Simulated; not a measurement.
## TiC (Fm-3m): energy less the reference against strain, fitted and tested on a withheld row

The database entry behind the starting cell differs from later determinations by our own check (0.1 to 0.3 % short, probably kX units), so it need not match the best structure at ambient conditions.

System: TiC (Fm-3m), 1 C and 1 Ti in the cell. From the study “TiC (Fm-3m) under uniaxial strain along [110]”.

Method: DFT LDA, scalar-relativistic, plane waves, PAW; PAW set soft_1. Settings shared by all rows: cutoff 420 eV. The PAW files were made for PBE; the program adapts parts of them to the functional of the run, but their partial waves stay those of PBE, an approximation that was not tested in this session. Only the zone centre was solved, so an instability at another wavevector cannot show here.

Stress is positive in compression; energies are extrapolated to zero smearing, and E0 is that at rest; the edges not held and the atoms are relaxed in each cell; all runs use 16×16×16 k points and Methfessel-Paxton smearing of 0.2 eV.

Results; the value marked ? is withheld:

| strain (%) | energy less the reference (meV/atom) |
| --- | --- |
| -4 | 23.52 |
| -3 | 12.98 |
| -2 | 5.65 |
| -1 | ? |
| 0 | 0.00 |
| 1 | 1.34 |
| 2 | 5.34 |
| 3 | 11.98 |
| 4 | 21.16 |

**Question.** Choose a law, fit it, and give the withheld energy less the reference (strain = -1 %).

**Law.** Counted from rest, the energy starts with the square of the strain, and a cubic term holds the first anharmonic part. In symbols, E = c2 x² + c3 x³, x in %, with energy less the reference in meV/atom.

**Fit.** Least squares on 7 rows gives c2 = 1.393 and c3 = -0.018465.

| strain (%) | computed | fit | computed − fit |
| --- | --- | --- | --- |
| -4 | 23.52 | 23.470 | 0.050 |
| -3 | 12.98 | 13.036 | -0.056 |
| -2 | 5.65 | 5.720 | -0.070 |
| 1 | 1.34 | 1.375 | -0.035 |
| 2 | 5.34 | 5.424 | -0.084 |
| 3 | 11.98 | 12.038 | -0.058 |
| 4 | 21.16 | 21.106 | 0.054 |

The cubic term is negative, so stretching costs less than compression of the same size.

**Prediction.** At strain = -1 % the law predicts 1.411 meV/atom. The computed value is 1.38 meV/atom, 0.031 below the prediction. The row lies between fitted rows, so this is an interpolation. The miss is smaller than the rms residual of the fit, 0.060.

Measured cost of this study's runs, whether or not they are used above (LDA, TiC, 2 atoms, cutoff 420 eV), all on 4 threads of AMD EPYC (Zen 3), shared host:

| run | k-mesh | runs | wall time |
| --- | --- | --- | --- |
| cell relaxation | 8×8×8 | 1 | 3 s |
| cell relaxation | 16×16×16 | 10 | 4 to 32 s each |
| DFPT phonons | 16×16×16 | 9 | 15 to 61 s each |

[Hosts, paths, dates, database ids (printed as entryN), source tags and the programs' standing remarks are cut or masked in the printed files.]
